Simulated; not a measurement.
# Settings and their price: amorphous Si0.8Ge0.2 (114 atoms)

Density of this cell: 2.89 g/cm³. The cell holds 114 atoms: 91 Si and 23 Ge. Cell: a = 13.435 Å, b = 13.435 Å, c = 13.435 Å, α = 90.0°, β = 90.0°, γ = 90.0°. 114 atoms (91 Si, 23 Ge) placed at random at 2.89 g/cm³, melted at 3500 K for 10 ps at fixed volume with the Tersoff potential (Tersoff, Phys. Rev. B 39, 5566 (1989)). Quenched from 3100 K to 500 K at 50 K/ps and fixed volume, held 5 ps, then minimised at fixed cell.

Geometry: as in the input.

Reference run: Kohn-Sham DFT, PBE, PAW (set soft_2), plane waves, cutoff 420 eV, Γ point, fermi-dirac smearing of 0.05 eV.

- r.m.s. force component: 0.2437 eV/Å
- pressure: -1.942 GPa
- spacing of highest filled and lowest empty level: 0.0178 eV
- SCF cycles: 12
- time: 33 s on 8 threads of Arm Neoverse V1, shared host

Variants, in no order:
A. functional r2SCAN (500 eV)
B. cutoff 350 eV
C. support functions low
D. JTH PAW set (1080 eV)
E. cutoff 500 eV

Q: Order the variants from the smallest to the largest r.m.s. change of the forces.

E, C, B, D, A.

| variant | Δ force, r.m.s. (meV/Å) | share of r.m.s. force (%) |
| --- | --- | --- |
| E. cutoff 500 eV | 0.051 | 0.0209 |
| C. support functions low | 0.27 | 0.111 |
| B. cutoff 350 eV | 0.893 | 0.367 |
| D. JTH PAW set (1080 eV) | 4.97 | 2.04 |
| A. functional r2SCAN (500 eV) | 76.8 | 31.5 |

[Hosts, paths, dates, database ids (printed as entryN), source tags and the programs' standing remarks are cut or masked in the printed files.]
